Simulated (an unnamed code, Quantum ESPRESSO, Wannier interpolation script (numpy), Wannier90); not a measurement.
# PtAu: spin Hall conductivity from Wannier functions, part 2 of 2

Aim: the intrinsic spin Hall conductivity of PtAu and its change with filling.

Quantum ESPRESSO and Wannier90; PBE, plane waves, spinors with spin–orbit coupling; Wannier interpolation.

So far. Step 2 (Self-consistent run): The run, held to time reversal, converged; its Fermi energy lies at 21.43 eV on this program's zero.

**7. Check of the interpolation**

Level of this step: PBE plane-wave DFT on spinors with spin-orbit coupling, PseudoDojo norm-conserving fully relativistic potentials; Wannier interpolation (Wannier90).

Before any sum the model is held against the path.

The input, w.win:

```
(the same file with)
geninterp = true
```

The run is started by

```console
$ OMP_NUM_THREADS=1 postw90.x w > geninterp.out
```

What it wrote:

```text
[excerpt: banners, tables of k-points and intermediate centres left out]
                                    SYSTEM
                                    ------
                              Lattice Vectors (Ang)
                    a_1     1.409648   0.813861   4.753406
                    a_2    -1.409648   0.813861   4.753406
                    a_3     0.000000  -1.627721   4.753406
                   Unit Cell Volume:      32.72026  (Ang^3)
                        Reciprocal-Space Vectors (Ang^-1)
                    b_1     2.228637   1.286704   0.440609
                    b_2    -2.228637   1.286704   0.440609
                    b_3     0.000000  -2.573408   0.440609
 *----------------------------------------------------------------------------*
 |   Site       Fractional Coordinate          Cartesian Coordinate (Ang)     |
 +----------------------------------------------------------------------------+
 | pt   1   0.50000   0.50000   0.50000   |    0.00000  -0.00000   7.13011    |
 | au   1   0.00000   0.00000   0.00000   |    0.00000   0.00000   0.00000    |
 *----------------------------------------------------------------------------*
 *-------------------------------- POSTW90 -----------------------------------*
 |  Number of Wannier Functions               :                36             |
 |  Number of electrons per state             :                 1             |
 |  Scissor shift applied to conduction bands :             0.000             |
 |  Number of valence bands                   :       not defined             |
 |  Fermi energy (eV)                         :             0.000             |
 |  Output verbosity (1=low, 5=high)          :                 1             |
 |  Timing Level (1=low, 5=high)              :                 1             |
[... cut ...]
 *----------------------------------------------------------------------------*
 *----------------------------------------------------------------------------*
 *------------------------Generic Band Interpolation--------------------------*
 |  Compute Properties at given k-points      :                 T             |
 |  Calculate band gradients                  :                 F             |
 |  Write data into a single file             :                 T             |
 *----------------------------------------------------------------------------*
 *---------------------------------- K-MESH ----------------------------------*
 +----------------------------------------------------------------------------+
 |                    Distance to Nearest-Neighbour Shells                    |
 |                    ------------------------------------                    |
 |          Shell             Distance (Ang^-1)          Multiplicity         |
 |          -----             -----------------          ------------         |
 +----------------------------------------------------------------------------+
 | The b-vectors are chosen automatically                                     |
 | The following shells are used:                       1,  2                 |
 +----------------------------------------------------------------------------+
 |                        Shell   # Nearest-Neighbours                        |
 |                        -----   --------------------                        |
 |                          1               2                                 |
 |                          2               6                                 |
 +----------------------------------------------------------------------------+
 | Completeness relation is fully satisfied [Eq. (B1), PRB 56, 12847 (1997)]  |
 +----------------------------------------------------------------------------+
 |                  b_k Vectors (Ang^-1) and Weights (Ang^2)                  |
 |                  ----------------------------------------                  |
 |            No.         b_k(x)      b_k(y)      b_k(z)        w_b           |
 |            ---        --------------------------------     --------        |
 +----------------------------------------------------------------------------+
 |                           b_k Directions (Ang^-1)                          |
 |                           -----------------------                          |
 |            No.           x           y           z                         |
 |            ---        --------------------------------                     |
 +----------------------------------------------------------------------------+
 Reading restart information from file w.chk :
 written on   at 01:10:47 ... done
 *---------------------------------------------------------------------------*
 |                      Generic Band Interpolation routines                  |
 *---------------------------------------------------------------------------*
 |                                All done.                                  |
 *---------------------------------------------------------------------------*
 *===========================================================================*
 *===========================================================================*
 All done: postw90 exiting
```

Hardware: 1 MPI rank of Arm Neoverse V1, shared host.

Wannier model against the run's bands. Electronic bands along the path, in eV, zero at the Fermi level; # counts the bands kept:

```csv
point,#17,#18,#19,#20,#21,#22,#23,#24
Γ,-2.01,-2.01,-0.94,-0.94,-0.89,-0.89,-0.19,-0.19
halfway,-2.24,-2.24,-2.19,-2.19,-1.01,-1.01,-0.44,-0.44
T,-2.54,-2.54,-2.31,-2.31,-1.29,-1.29,-0.71,-0.71
halfway,-1.95,-1.95,-1.15,-1.15,-0.38,-0.38,-0.13,-0.13
H2,-1.31,-1.31,-0.62,-0.62,4.22,4.22,4.65,4.65
halfway,-1.37,-1.37,-0.69,-0.69,3.97,3.97,4.65,4.65
H0,-1.31,-1.31,-0.62,-0.62,4.22,4.22,4.65,4.65
halfway,-1.23,-1.23,-0.96,-0.96,2.75,2.75,3.34,3.34
L,-1.50,-1.50,0.27,0.27,1.73,1.73,2.64,2.64
halfway,-2.34,-2.34,-1.38,-1.38,-0.89,-0.89,2.74,2.74
Γ,-2.01,-2.01,-0.94,-0.94,-0.89,-0.89,-0.19,-0.19
```

The same for DFT:

```csv
point,#17,#18,#19,#20,#21,#22,#23,#24
Γ,-2.01,-2.01,-0.94,-0.94,-0.89,-0.89,-0.19,-0.19
T,-2.54,-2.54,-2.31,-2.31,-1.29,-1.29,-0.71,-0.71
H2,-1.31,-1.31,-0.62,-0.62,4.14,4.14,4.52,4.52
H0,-1.31,-1.31,-0.62,-0.62,4.14,4.14,4.52,4.52
L,-1.50,-1.50,0.27,0.27,1.73,1.73,2.64,2.64
Γ,-2.01,-2.01,-0.94,-0.94,-0.89,-0.89,-0.19,-0.19
```

Read from the output:

```yaml
miss_along_the_path_near_the_fermi_energy_r_m_s: 0.0049 eV
miss_along_the_path_near_the_fermi_energy_largest: 0.034 eV
```

**8. Berry-phase sums**

Now the model is summed over the zone. Several meshes show the convergence; the finer ones use the symmetry of the state to skip equivalent points.

A script takes Wannier90's subspace and gauge as they are, with no iterations of its own, and reads the exact spin matrices. Pairs of states closer than 0.02 eV are damped in the spin and orbital sums (the key broadening serves the optics alone). Meshes are rounded to multiples of the Wannier mesh, and the results are averaged over the point group, which imposes its zeros and equalities. The key l_leaves_out drops the listed p shells from the orbital operator. 

The input, berry.in:

```
seed = w
model = wannier90
reduce_mesh = true
fermi_energy = 21.43437
temperature = 100
threads = 4
electrons = 21
meshes = 24 24 24  48 48 48  72 72 72
outer_window = 11.47 61.29
frozen_window = 11.47 24.43
l_leaves_out = 2 5  # p shells of the metals
broadening = 0.2
```

The run is started by

```console
$ python berry.py berry.in
```

What it wrote:

```text
Wannier interpolation of Berry-phase quantities

 bands 74, functions 36, k-points 216 (6 6 6), neighbours 8
 states in the outer window: 68 to 72; frozen: 20 to 24
 subspace: Omega_I = 28.6020 A^2 [...]; least singular value of the projections 1.43e-01; [...]; share on the trial orbitals 0.9951
 total spread 49.2043 A^2
   n      centre (A)                     spread (A^2)
   1    0.0000    0.0000    7.1301     1.9379
   2    0.0000    0.0000    7.1301     1.9379
   3    0.0000    0.0000    7.1301     2.1874
   4    0.0000    0.0000    7.1301     2.1874
   5    0.0000    0.0000    7.1301     2.1488
   6    0.0000    0.0000    7.1301     2.1488
[...]
sums are averaged over 24 operations of the point group (12 with time reversal)
 Fermi level of the model for 21 electrons at 100 K: 21.3811 eV (-53 meV from the typed one)
 model ready after 13 s

 anomalous Hall conductivity at the Fermi level (S/cm)
   mesh            T = 0: yz          zx          xy    |  T: yz          zx          xy       seconds   points summed
   24   24   24          0.0         0.0         0.0  |         0.0         0.0         0.0      10.5     13824
   48   48   48          0.0         0.0         0.0  |         0.0         0.0         0.0      11.1     14040
   72   72   72          0.0         0.0         0.0  |         0.0         0.0         0.0      31.0     40824
 mesh 24 24 24: spin Hall z:xy x:yz y:zx    1320.3    1508.6    1360.2; orbital    1228.8     382.6     901.9; Nernst   0.000   0.000   0.000
 mesh 48 48 48: spin Hall z:xy x:yz y:zx    1374.1    1499.3    1351.7; orbital    1236.4     378.4     901.6; Nernst   0.000   0.000   0.000
 mesh 72 72 72: spin Hall z:xy x:yz y:zx    1363.6    1501.8    1353.8; orbital    1209.4     384.4     895.9; Nernst   0.000   0.000   0.000
 largest part removed by the averaging on the shifted mesh 24 24 24 (noise of model and mesh): ahc 0, shc 8, ohc 10

 at the Fermi level, T = 100 K: states below 21.013, density of states 1.167 /eV a cell
[...]
plasma energies xx yy zz (eV):    6.665    6.665    4.803
[...]
spin Hall conductivity ((hbar/e) S/cm); rows current, columns field
   x       -38.8        0.0        0.0
             0.0       38.8     1501.8
             0.0    -1353.8        0.0
   y         0.0       38.8    -1501.8
            38.8        0.0        0.0
          1353.8        0.0        0.0
   z         0.0     1363.6        0.0
         -1363.6        0.0        0.0
             0.0        0.0        0.0
 orbital (atom-centred) Hall conductivity ((hbar/e) S/cm); rows current, columns field
   x        54.5        0.0        0.0
             0.0      -54.5      384.4
             0.0     -895.9        0.0
   y         0.0      -54.5     -384.4
           -54.5        0.0        0.0
           895.9        0.0        0.0
   z         0.0     1209.4        0.0
         -1209.4        0.0        0.0
             0.0        0.0        0.0
[...]
done after 66 s
```

Wall time 66 s (4 threads); peak memory 0.74 GiB; 4 min of CPU time.

Counting electrons on the dense mesh moves the Fermi energy by -53 meV from the typed one; the mesh and smearing of the self-consistent run and the miss of the model all enter. All sums of the script use the moved value.

The model follows the run's bands within 1.5 eV of the Fermi energy to 4.9 meV r.m.s. and 34 meV at worst, inside the 50 and 400 meV that were set as limits.

On the meshes from coarse to fine the spin Hall component z:xy at 100 K reads 1320, 1374 and 1364 (hbar/e) S/cm. The last step changes it by under 1 %, so at the Fermi energy the sum has settled for this model.

T = 100 K, mesh [72, 72, 72]. Table of spin Hall conductivity by shift of the Fermi energy, zero at the neutral filling; values in (hbar/e) S/cm:

```csv
shift of the Fermi energy (eV),z:xy,x:yz,y:zx
-1.50,855,526,693
-1.40,824,624,816
-1.30,751,845,970
-1.20,588,1184,1101
-1.10,195,1234,980
-1.00,5.4,1260,893
-0.90,317,1510,1055
-0.80,744,1795,1316
-0.65,1154,1892,1547
-0.55,1376,1855,1601
-0.45,1459,1774,1590
-0.35,1440,1682,1535
-0.25,1441,1609,1480
-0.15,1407,1550,1422
-0.05,1386,1515,1375
0.00,1364,1502,1354
0.05,1397,1487,1337
0.15,1429,1445,1310
0.25,1499,1372,1264
0.35,1494,1283,1199
0.45,1325,1140,1081
0.55,1168,986,950
0.65,969,872,851
0.80,797,757,748
0.90,692,692,687
1.00,647,649,646
1.10,570,601,600
1.20,530,560,560
1.30,506,541,541
1.40,459,503,504
1.50,437,480,481
```

**9. Spin Hall conductivity by postw90**

postw90 gives one component by its own formula, as a check of size and sign.

The input, w.win:

```
(the same file with)
berry = true
berry_task = shc
shc_method = qiao
berry_kmesh = 18 18 18
shc_alpha = 1
shc_beta = 2
shc_gamma = 3
kubo_adpt_smr = false
kubo_smr_fixed_en_width = 0.1
fermi_energy_min = 20.4344
fermi_energy_max = 22.4344
fermi_energy_step = 0.1
```

The run is started by

```console
$ OMP_NUM_THREADS=1 mpirun -n 4 postw90.x w > shc.out
```

What it wrote:

```text
[excerpt: banners, tables of k-points and intermediate centres left out]
                                    SYSTEM
                                    ------
                              Lattice Vectors (Ang)
                    a_1     1.409648   0.813861   4.753406
                    a_2    -1.409648   0.813861   4.753406
                    a_3     0.000000  -1.627721   4.753406
                   Unit Cell Volume:      32.72026  (Ang^3)
                        Reciprocal-Space Vectors (Ang^-1)
                    b_1     2.228637   1.286704   0.440609
                    b_2    -2.228637   1.286704   0.440609
                    b_3     0.000000  -2.573408   0.440609
 *----------------------------------------------------------------------------*
 |   Site       Fractional Coordinate          Cartesian Coordinate (Ang)     |
 +----------------------------------------------------------------------------+
 | pt   1   0.50000   0.50000   0.50000   |    0.00000  -0.00000   7.13011    |
 | au   1   0.00000   0.00000   0.00000   |    0.00000   0.00000   0.00000    |
 *----------------------------------------------------------------------------*
 *-------------------------------- POSTW90 -----------------------------------*
 |  Number of Wannier Functions               :                36             |
 |  Number of electrons per state             :                 1             |
 |  Scissor shift applied to conduction bands :             0.000             |
 |  Number of valence bands                   :       not defined             |
 |  Fermi energy     :      21 steps from   20.434 to   22.434 eV             |
 |  Output verbosity (1=low, 5=high)          :                 1             |
 |  Timing Level (1=low, 5=high)              :                 1             |
[... cut ...]
 +----------------------------------------------------------------------------+
 | Completeness relation is fully satisfied [Eq. (B1), PRB 56, 12847 (1997)]  |
 +----------------------------------------------------------------------------+
 |                  b_k Vectors (Ang^-1) and Weights (Ang^2)                  |
 |                  ----------------------------------------                  |
 |            No.         b_k(x)      b_k(y)      b_k(z)        w_b           |
 |            ---        --------------------------------     --------        |
 +----------------------------------------------------------------------------+
 |                           b_k Directions (Ang^-1)                          |
 |                           -----------------------                          |
 |            No.           x           y           z                         |
 |            ---        --------------------------------                     |
 +----------------------------------------------------------------------------+
 Reading restart information from file w.chk :
 written on   at 01:10:47 ... done
 Reading overlaps from w.mmn in get_AA_R
 Reading spin matrices from w.spn in get_SS_R : Created
 Reading spin matrices from w.spn in get_SHC_R : Created
 Reading overlaps from w.mmn in get_SHC_R
 Properties calculated in module  b e r r y
   * Spin Hall Conductivity
     Qiao's SHC (Phys.Rev.B 98.214402)
     Fermi energy scan
 Calculation started
   k-points       wall      diff
 Interpolation grid: 18 18 18
 Using fixed smearing
       fixed smearing width    0.100 eV
 Output data files related to Spin Hall conductivity:
   * w-shc-fermiscan.dat
 All done: postw90 exiting
```

T = 0 K, mesh [18, 18, 18]. Spin Hall conductivity, z:xy against shift of the Fermi energy, zero at the Fermi energy typed for the model:

```csv
shift of the Fermi energy (eV),"spin Hall conductivity, z:xy ((hbar/e) S/cm)"
-1.000,177
-0.900,120
-0.800,784
-0.700,1224
-0.600,1256
-0.500,1415
-0.400,1365
-0.300,1307
-0.200,1232
-0.100,1187
0.000,1041
0.100,1448
0.200,1646
0.300,1618
0.400,1677
0.500,1473
0.600,1029
0.700,676
0.800,444
0.900,428
1.000,419
```

The scan is centred on the Fermi energy typed for the model. At zero temperature and on this coarse mesh it is a rough check: at zero shift it gives 1041, and the dense sum at 100 K gave 1364 for this component, at a Fermi energy moved by -53 meV. The two also damp close pairs of states differently (0.1 and 0.02 eV), which matters where spin–orbit splittings are that small.

**10. A check by hand**

The volume an atom is 16.36 Å³, and its cube root, d = 2.54 Å, serves as a length scale. One conductance quantum over that length gives (e²/h)/d = 3.874×10⁻⁵ S / 2.54×10⁻⁸ cm = 1525 S/cm. The computed 1364 (ħ/e) × S/cm is 0.89 of that. For a sample with a resistivity of 50 μΩ cm (σ = 2×10⁴ S/cm, a value assumed for the example) the spin Hall angle, θ = (2e/ħ) σ_s/σ, would be 2 × 1364/20000 = 14 %; authors who leave out the factor 2 quote half of that.

**11. Results**

```yaml
spin_hall_conductivity_z_xy_spin_current_field_at_100_k: 1364 (hbar/e) S/cm
wannier_functions: 36, miss along the path 4.9 meV r.m.s. near the Fermi energy
```

**Reading.** The spin Hall conductivity z:xy is 1364 (hbar/e) S/cm, of the size found in the strongest spin Hall conductors. Within ±1.0 eV this spin Hall component is largest in size, about 1499, with the Fermi energy shifted by 0.25 eV; away from zero shift the mesh wasn't checked. Along the transition series the intrinsic spin Hall conductivity tends to be negative up to about seven s and d electrons an atom and positive beyond, following the sign of L·S. This crystal has 10, and its sign follows the trend. Only the intrinsic part is computed; wherever there are carriers, scattering adds side-jump and skew parts of either sign. The cell comes from a database of computed structures and need not be a phase that has been made.

[Logs and program files are shortened in this print: banners, set-up blocks, solver, clock and traceback lines can be left out without a mark of their own.]

[Logs are printed without paths, hosts, clocks, repeated set-up lines and the standing remarks that a program may print on its own settings, such as how far it seeks lower states.]

[Hosts, paths, dates, database ids (printed as entryN), source tags and the programs' standing remarks are cut or masked in the printed files.]

[Where a cell is said to come from a database of computed structures, the database is the Materials Project.]

[Lattice constants of own cells that a recipe calls measured were typed without a cited source.]

[This study's Quantum ESPRESSO runs used version 7.5.]
